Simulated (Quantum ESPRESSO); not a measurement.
**Sr2NiWO6: parallel and opposed starts**

Aim: find out which collinear order of Sr2NiWO6 costs least.

Calculated with Quantum ESPRESSO 7.5; PBE with U = 6 eV on Ni d (ortho-atomic projectors); plane waves with GBRV 1.5 PBE potentials, no spin-orbit coupling.

**What experiment says.**

“Type-II antiferromagnetic ordering in double perovskite oxide Sr2NiWO6” (2023, arxiv:2303.14370) reports for Sr2NiWO6, tetragonal B-site ordered double perovskite, by neutron powder diffraction, Rietveld refinement (solid-state synthesised polycrystal, 1.5 K): moment (ordered moment per Ni2+) 1.9 ± 0.2 μB.

Most raw output is cut from this account.

## Step 1: Starting point

It takes space group I4/m (No. 87, tetragonal). Conventional cell: a = 5.557 Å, b = 5.557 Å, c = 7.913 Å, α = 90.00°, β = 90.00°, γ = 90.00°. Nearest to Sr lie 12 O at 2.62 to 2.97 Å. Nearest to Ni lie 6 O at 2.02 to 2.04 Å. W has 6 O at 1.92 to 1.94 Å nearest. O has 1 W at 1.92 Å and 1 Ni at 2.04 Å and 4 Sr at 2.62 to 2.97 Å nearest. Nearest to O lie 1 W at 1.94 Å and 1 Ni at 2.02 Å and 4 Sr at 2.78 Å. Farther neighbours and most contacts between anions are not listed.

The cell comes from the Crystallography Open Database.

## Step 2: Start 1: ferro +

The signs are those of the starting moments on the seeded atoms, the atoms that are given a moment.

File pw.in:

```
&CONTROL
  calculation = 'scf'
  prefix = 'pwscf'
  outdir = './tmp'
  pseudo_dir = './pseudo'
  disk_io = 'nowf'
  tprnfor = .true.
  tstress = .true.
/
&SYSTEM
  ibrav = 0
  celldm(1) = 8
  nat = 10
  ntyp = 4
  ecutwfc = 40
  ecutrho = 280
  nbnd = 59
  occupations = 'smearing'
  smearing = 'fd'
  degauss = 0.00734986
  nspin = 2
  starting_magnetization(1) = 0
  starting_magnetization(2) = 0.1111
  starting_magnetization(3) = 0
  starting_magnetization(4) = 0
/
&ELECTRONS
  conv_thr = 2d-08
  electron_maxstep = 150
  mixing_beta = 0.3
/
ATOMIC_SPECIES
Sr     87.6200 sr_pbe_v1.uspp.F.UPF
Ni     58.6934 ni_pbe_v1.4.uspp.F.UPF
W     183.8400 w_pbe_v1.2.uspp.F.UPF
O      15.9990 o_pbe_v1.2.uspp.F.UPF
CELL_PARAMETERS alat
  -0.6563373154474    0.6563373154474    0.9345994872985
   0.6563373154474   -0.6563373154474    0.9345994872985
   0.6563373154474    0.6563373154474   -0.9345994872985
ATOMIC_POSITIONS crystal
Sr      0.7500000000    0.2500000000    0.5000000000
Sr      0.2500000000    0.7500000000    0.5000000000
Ni      0.0000000000    0.0000000000    0.0000000000
W       0.5000000000    0.5000000000    0.0000000000
O       0.2270000000    0.2890000000    0.5160000000
O       0.2890000000    0.7730000000    0.0620000000
O       0.7730000000    0.7110000000    0.4840000000
O       0.7110000000    0.2270000000    0.9380000000
O       0.2550000000    0.2550000000    0.0000000000
O       0.7450000000    0.7450000000    0.0000000000
K_POINTS automatic
6 6 6 0 0 0
HUBBARD {ortho-atomic}
U Ni-3d 6.0000
```

Command:

```bash
OMP_NUM_THREADS=1 mpirun -n 8 pw.x -nk 8 -in pw.in > pw.out
```

The job ended after 2.1 min (8 MPI ranks of Intel Xeon at 2.70GHz, shared host; peak memory 1.7 GiB; 17 min of CPU time).

Spin moment in the atom's sphere by atom:

```tsv
atom	spin moment in the atom's sphere (μB)
Sr1	0.00
Sr2	0.00
Ni3	1.72
W4	0.02
O5	0.03
O6	0.03
O7	0.03
O8	0.03
O9	0.03
O10	0.03
```

This step gave:

- smearing term TS: 6.04e-7 eV
- pressure: 5.027 GPa
- magnetization: 2 μB
- absolute magnetization: 2.062 μB
- final state: ferromagnetic

Spin density in the ac plane of the conventional cell at fractional y = 0.000, with atoms of Sr and Ni and W and O within 0.2 Å of it.

Ten even steps from '0' (0.0 e/Å³) to '9' (4.6 e/Å³), each cell a mean:
```
700000000000003
100000000000000
000000000000000
000000000000000
000000000000000
000000000000000
000000000000000
000000000000000
000000000000000
000000000000000
000000000000000
000000000000000
000000000000000
000000000000000
000000000000000
000000000000000
000000000000000
000000000000000
000000000000000
400000000000001
910000000000005
```
Columns run along a (5.6 Å), rows up along c (7.9 Å), edges of the conventional cell, whose origin can differ from the input's. Atoms in or near the plane, at fractional coordinates: Sr at (0.50, 0.75), Sr at (0.50, 0.25), Ni at (0.00, 0.00), W at (0.00, 0.50), O at (0.00, 0.26), O at (0.00, 0.74).

Valence density in the ac plane of the conventional cell at fractional y = 0.000, with atoms of Sr and Ni and W and O within 0.2 Å of it. It is the smooth field of the valence electrons, not physical close to the nuclei.

Ten steps, logarithmic in the rise over the least value, from '_' (-1 e/Å³) to '@' (35 e/Å³), each cell a mean:
```
@@##----------------------++%%
++==------------------------++
--------------==--------------
====--------==++++==--------==
**++------==++--====------==**
**++------==++::====------==**
++==--------==++++==------==++
==------------==------------==
++==----------------------==++
++**==--------------------++**
::**==--------------------++++
**++==--------------------==**
====------------------------==
====--------======----------==
**++------==++==++==------==++
**++------==++__==++------==**
++==------==++==++==------==++
==----------======----------==
==----------------------------
##++----------------------==**
@@##==--------------------++@@
```
Columns run along a (5.6 Å), rows up along c (7.9 Å), edges of the conventional cell, whose origin can differ from the input's. Atoms in or near the plane, at fractional coordinates: Sr at (0.50, 0.75), Sr at (0.50, 0.25), Ni at (0.00, 0.00), W at (0.00, 0.50), O at (0.00, 0.26), O at (0.00, 0.74).

## Step 3: Run 2, typed as antiferro q=(0,0,1/2) +−

The cell is doubled to 20 atoms to hold this order. The wavevector q is in fractions of the reciprocal vectors of the crystal's primitive cell, as the cells of these inputs are built from it; moments change sign between cells as cos(2π q·R).

File pw.in:

```
&CONTROL
  calculation = 'scf'
  prefix = 'pwscf'
  outdir = './tmp'
  pseudo_dir = './pseudo'
  disk_io = 'nowf'
  tprnfor = .true.
  tstress = .true.
/
&SYSTEM
  ibrav = 0
  celldm(1) = 8
  nat = 20
  ntyp = 5
  ecutwfc = 40
  ecutrho = 280
  nbnd = 111
  occupations = 'smearing'
  smearing = 'fd'
  degauss = 0.00734986
  nspin = 2
  starting_magnetization(1) = 0
  starting_magnetization(2) = 0.1111
  starting_magnetization(3) = -0.1111
  starting_magnetization(4) = 0
  starting_magnetization(5) = 0
/
&ELECTRONS
  conv_thr = 4d-08
  electron_maxstep = 150
  mixing_beta = 0.3
/
ATOMIC_SPECIES
Sr     87.6200 sr_pbe_v1.uspp.F.UPF
Ni1    58.6934 ni_pbe_v1.4.uspp.F.UPF
Ni2    58.6934 ni_pbe_v1.4.uspp.F.UPF
W     183.8400 w_pbe_v1.2.uspp.F.UPF
O      15.9990 o_pbe_v1.2.uspp.F.UPF
CELL_PARAMETERS alat
  -0.6563373154474    0.6563373154474    0.9345994872985
   0.6563373154474   -0.6563373154474    0.9345994872985
   1.3126746308947    1.3126746308947   -1.8691989745970
ATOMIC_POSITIONS crystal
Sr      0.7500000000    0.2500000000    0.2500000000
Sr      0.7500000000    0.2500000000    0.7500000000
Sr      0.2500000000    0.7500000000    0.2500000000
Sr      0.2500000000    0.7500000000    0.7500000000
Ni1     0.0000000000    0.0000000000    0.0000000000
Ni2     0.0000000000    0.0000000000    0.5000000000
W       0.5000000000    0.5000000000    0.0000000000
W       0.5000000000    0.5000000000    0.5000000000
O       0.2270000000    0.2890000000    0.2580000000
O       0.2270000000    0.2890000000    0.7580000000
O       0.2890000000    0.7730000000    0.0310000000
O       0.2890000000    0.7730000000    0.5310000000
O       0.7730000000    0.7110000000    0.2420000000
O       0.7730000000    0.7110000000    0.7420000000
O       0.7110000000    0.2270000000    0.4690000000
O       0.7110000000    0.2270000000    0.9690000000
O       0.2550000000    0.2550000000    0.0000000000
O       0.2550000000    0.2550000000    0.5000000000
O       0.7450000000    0.7450000000    0.0000000000
O       0.7450000000    0.7450000000    0.5000000000
K_POINTS automatic
6 6 3 0 0 0
HUBBARD {ortho-atomic}
U Ni1-3d 6.0000
U Ni2-3d 6.0000
```

Run time: 8.1 min. Hardware: 8 MPI ranks; peak memory 3.9 GiB.

Spin moment in the atom's sphere by atom:

```tsv
atom	spin moment in the atom's sphere (μB)
Sr1	0.00
Sr2	0.00
Sr3	0.00
Sr4	0.00
Ni5	1.72
Ni6	-1.72
W7	0.01
W8	-0.01
O9	0.03
O10	-0.03
O11	0.03
O12	-0.03
O13	-0.03
O14	0.03
O15	-0.03
O16	0.03
O17	0.03
O18	-0.03
O19	0.03
O20	-0.03
```

This step gave:

* smearing term TS: 1.19e-6 eV
* pressure: 5.040 GPa
* magnetization: 0 μB
* absolute magnetization: 4.116 μB
* final state: antiferromagnetic

Spin density in the ab plane at fractional z = 0.000, with atoms of Ni and W and O within 0.2 Å of it.

Ten even steps from '0' (0.0 e/Å³) to '9' (5.4 e/Å³), each cell a mean:
```
620000000000006
000000000000000
000000000000000
000000000000000
000000000000000
000000000000000
000000000000000
000000000000000
000000000000000
000000000000000
000000000000000
000000000000000
000000000000000
210000000000002
920000000000006
```
Columns run along a (5.6 Å), rows up along b (5.6 Å). Atoms in or near the plane, at fractional coordinates: Ni at (0.00, 0.00), W at (0.50, 0.50), O at (0.26, 0.26), O at (0.74, 0.74).

Valence density in the ab plane at fractional z = 0.000, with atoms of Ni and W and O within 0.2 Å of it. It is the smooth field of the valence electrons, not physical close to the nuclei.

Values in e/Å³, 15 rows by 15 columns, each cell a mean:
```
27  6  1  0  0  0  0  0  0  0  0  0  0  2 16
 3  1  0  1  1  0  0  0  0  0  1  1  1  1  2
 0  0  1  3  3  1  0  0  0  1  3  4  2  1  0
 0  0  2  5  6  2  1  0  0  1  5  7  4  1  0
 0  0  1  3  4  2  1  1  1  1  3  5  3  1  0
 0  0  0  1  1  1  2  3  3  1  1  1  1  0  0
 0  0  0  0  0  1  5  3  5  3  1  0  0  0  0
 0  0  0  0  0  1  5 -1  3  3  1  0  0  0  0
 0  0  0  1  1  1  3  5  5  2  1  1  0  0  0
 0  0  1  2  3  1  1  1  1  1  2  2  1  0  0
 0  0  2  6  6  3  1  0  0  1  4  6  3  1  0
 0  0  2  6  6  2  1  0  0  1  3  5  3  1  0
 1  0  1  2  2  1  0  0  0  0  1  2  1  0  1
11  2  0  0  0  0  0  0  0  0  0  0  0  1  6
37 11  1  0  0  0  0  0  0  0  0  0  0  3 27
```
Columns run along a (5.6 Å), rows up along b (5.6 Å). Atoms in or near the plane, at fractional coordinates: Ni at (0.00, 0.00), W at (0.50, 0.50), O at (0.26, 0.26), O at (0.74, 0.74).

## Step 4: Start 3: antiferro q=(0,1/2,0) +−

The cell is doubled to 20 atoms to hold this order.

File pw.in:

```
&CONTROL
  calculation = 'scf'
  prefix = 'pwscf'
  outdir = './tmp'
  pseudo_dir = './pseudo'
  disk_io = 'nowf'
  tprnfor = .true.
  tstress = .true.
/
&SYSTEM
  ibrav = 0
  celldm(1) = 8
  nat = 20
  ntyp = 5
  ecutwfc = 40
  ecutrho = 280
  nbnd = 111
  occupations = 'smearing'
  smearing = 'fd'
  degauss = 0.00734986
  nspin = 2
  starting_magnetization(1) = 0
  starting_magnetization(2) = 0.1111
  starting_magnetization(3) = -0.1111
  starting_magnetization(4) = 0
  starting_magnetization(5) = 0
/
&ELECTRONS
  conv_thr = 4d-08
  electron_maxstep = 150
  mixing_beta = 0.3
/
ATOMIC_SPECIES
Sr     87.6200 sr_pbe_v1.uspp.F.UPF
Ni1    58.6934 ni_pbe_v1.4.uspp.F.UPF
Ni2    58.6934 ni_pbe_v1.4.uspp.F.UPF
W     183.8400 w_pbe_v1.2.uspp.F.UPF
O      15.9990 o_pbe_v1.2.uspp.F.UPF
CELL_PARAMETERS alat
  -0.6563373154474    0.6563373154474    0.9345994872985
   1.3126746308947   -1.3126746308947    1.8691989745970
   0.6563373154474    0.6563373154474   -0.9345994872985
ATOMIC_POSITIONS crystal
Sr      0.7500000000    0.1250000000    0.5000000000
Sr      0.7500000000    0.6250000000    0.5000000000
Sr      0.2500000000    0.3750000000    0.5000000000
Sr      0.2500000000    0.8750000000    0.5000000000
Ni1     0.0000000000    0.0000000000    0.0000000000
Ni2     0.0000000000    0.5000000000    0.0000000000
W       0.5000000000    0.2500000000    0.0000000000
W       0.5000000000    0.7500000000    0.0000000000
O       0.2270000000    0.1445000000    0.5160000000
O       0.2270000000    0.6445000000    0.5160000000
O       0.2890000000    0.3865000000    0.0620000000
O       0.2890000000    0.8865000000    0.0620000000
O       0.7730000000    0.3555000000    0.4840000000
O       0.7730000000    0.8555000000    0.4840000000
O       0.7110000000    0.1135000000    0.9380000000
O       0.7110000000    0.6135000000    0.9380000000
O       0.2550000000    0.1275000000    0.0000000000
O       0.2550000000    0.6275000000    0.0000000000
O       0.7450000000    0.3725000000    0.0000000000
O       0.7450000000    0.8725000000    0.0000000000
K_POINTS automatic
6 3 6 0 0 0
HUBBARD {ortho-atomic}
U Ni1-3d 6.0000
U Ni2-3d 6.0000
```

Run time: 14 min. Hardware: 8 MPI ranks; peak memory 4.4 GiB.

Spin moment in the atom's sphere by atom:

```tsv
atom	spin moment in the atom's sphere (μB)
Sr1	0.00
Sr2	0.00
Sr3	0.00
Sr4	0.00
Ni5	1.71
Ni6	-1.71
W7	0.00
W8	0.00
O9	0.03
O10	-0.03
O11	-0.03
O12	0.03
O13	-0.03
O14	0.03
O15	0.03
O16	-0.03
O17	0.03
O18	-0.03
O19	-0.03
O20	0.03
```

Read from the output:

```
smearing term TS       : 4.49e-7 eV
pressure               : 4.993 GPa
magnetization          : 0 μB
absolute magnetization : 4.028 μB
final state            : antiferromagnetic
```

## Step 5: Run 4 (antiferro q=(1/2,1/2,1/2) +−)

The cell is doubled to 20 atoms to hold this order.

File pw.in:

```
&CONTROL
  calculation = 'scf'
  prefix = 'pwscf'
  outdir = './tmp'
  pseudo_dir = './pseudo'
  disk_io = 'nowf'
  tprnfor = .true.
  tstress = .true.
/
&SYSTEM
  ibrav = 0
  celldm(1) = 8
  nat = 20
  ntyp = 5
  ecutwfc = 40
  ecutrho = 280
  nbnd = 111
  occupations = 'smearing'
  smearing = 'fd'
  degauss = 0.00734986
  nspin = 2
  starting_magnetization(1) = 0
  starting_magnetization(2) = 0.1111
  starting_magnetization(3) = -0.1111
  starting_magnetization(4) = 0
  starting_magnetization(5) = 0
/
&ELECTRONS
  conv_thr = 4d-08
  electron_maxstep = 150
  mixing_beta = 0.3
/
ATOMIC_SPECIES
Sr     87.6200 sr_pbe_v1.uspp.F.UPF
Ni1    58.6934 ni_pbe_v1.4.uspp.F.UPF
Ni2    58.6934 ni_pbe_v1.4.uspp.F.UPF
W     183.8400 w_pbe_v1.2.uspp.F.UPF
O      15.9990 o_pbe_v1.2.uspp.F.UPF
CELL_PARAMETERS alat
  -1.3126746308947    1.3126746308947    1.8691989745970
   0.0000000000000    0.0000000000000    1.8691989745970
   0.0000000000000    1.3126746308947    0.0000000000000
ATOMIC_POSITIONS crystal
Sr      0.0000000000    0.2500000000    0.5000000000
Sr      0.5000000000    0.2500000000    0.5000000000
Sr      0.5000000000    0.7500000000    0.5000000000
Sr      0.0000000000    0.7500000000    0.5000000000
Ni1     0.0000000000    0.0000000000    0.0000000000
Ni2     0.5000000000    0.0000000000    0.0000000000
W       0.0000000000    0.5000000000    0.0000000000
W       0.5000000000    0.5000000000    0.0000000000
O       0.7110000000    0.2890000000    0.5160000000
O       0.2110000000    0.2890000000    0.5160000000
O       0.7270000000    0.7730000000    0.0620000000
O       0.2270000000    0.7730000000    0.0620000000
O       0.7890000000    0.7110000000    0.4840000000
O       0.2890000000    0.7110000000    0.4840000000
O       0.7730000000    0.2270000000    0.9380000000
O       0.2730000000    0.2270000000    0.9380000000
O       0.0000000000    0.2550000000    0.0000000000
O       0.5000000000    0.2550000000    0.0000000000
O       0.0000000000    0.7450000000    0.0000000000
O       0.5000000000    0.7450000000    0.0000000000
K_POINTS automatic
3 6 6 0 0 0
HUBBARD {ortho-atomic}
U Ni1-3d 6.0000
U Ni2-3d 6.0000
```

It took 6.7 min on 8 MPI ranks; peak memory 3.6 GiB.

Read from the output:

- smearing term TS: 1.20e-6 eV
- pressure: 5.032 GPa
- magnetization: 0 μB
- absolute magnetization: 4.13 μB
- final state: antiferromagnetic
- largest moment: 1.722 μB

## Step 6: Ranking

An order is kept where moments of 0.15 μB or more survive with the typed signs; meshes match where a doubled cell samples the same k points as the first cell.

Orders:

```tsv
start	final state	typed order kept	energy over the lowest (meV a seeded atom)	largest site moment (μB)	net moment (μB a cell of the first run)	mesh matched	CPU time (s)
ferro +	ferromagnetic	yes	13.47	1.722	2	yes	994.1
antiferro q=(0,0,1/2) +-	antiferromagnetic	yes	12.45	1.722	0	yes	3877
antiferro q=(0,1/2,0) +-	antiferromagnetic	yes	0	1.715	0	yes	6623
antiferro q=(1/2,1/2,1/2) +-	antiferromagnetic	yes	12.69	1.722	0	yes	3211
```

## Step 7: Occupations of the corrected shells in the lowest state

Occupations of the Hubbard shells:

```tsv
block	type	shell	spin	electrons	occupation numbers
5	Ni1	3d	up	4.965	0.992 0.992 0.992 0.994 0.995
5	Ni1	3d	down	3.221	0.129 0.134 0.986 0.986 0.987
6	Ni2	3d	up	3.221	0.129 0.134 0.986 0.986 0.987
6	Ni2	3d	down	4.965	0.992 0.992 0.992 0.994 0.995
```

## Step 8: Outcome

```
lowest state found      : antiferromagnetic (from antiferro q=(0,1/2,0) +-)
largest site moment     : 1.71 μB
next state with moments : antiferromagnetic, 12.5 meV a seeded atom higher
```

Only these 4 starts were compared; other wavevectors, canted and longer-period orders were not. A computed site moment is spin alone and hangs on the region that is counted: the program's spheres do not touch and miss the tail of the moment. Measured moments hold any orbital part as well, and belong to the order of the sample, which need not be the order of this run. Energies are free energies at an electronic temperature of 1160 K, which lowers moments and differences where the moments are itinerant.

Calculation against experiment:

```
        quantity  measured  in the sphere  projected shell
moment (Ni) (μB)       1.9  1.71 (-9.7 %)    1.74 (-8.2 %)
```

Measured values from arxiv:2303.14370 (2023).

Verdict: For the moment, of the levels listed nearest comes projected shell (-8.2 %) and farthest in the sphere (-9.7 %). No cell relaxation is part of this session.

[Logs and program files are shortened in this print: banners, set-up blocks, solver, clock and traceback lines can be left out without a mark of their own.]

[Logs are printed without paths, hosts, clocks, repeated set-up lines and the standing remarks that a program may print on its own settings, such as how far it seeks lower states.]

[Hosts, paths, dates, database ids (printed as entryN), source tags and the programs' standing remarks are cut or masked in the printed files.]

[Where a cell is said to come from a database of computed structures, the database is the Materials Project.]
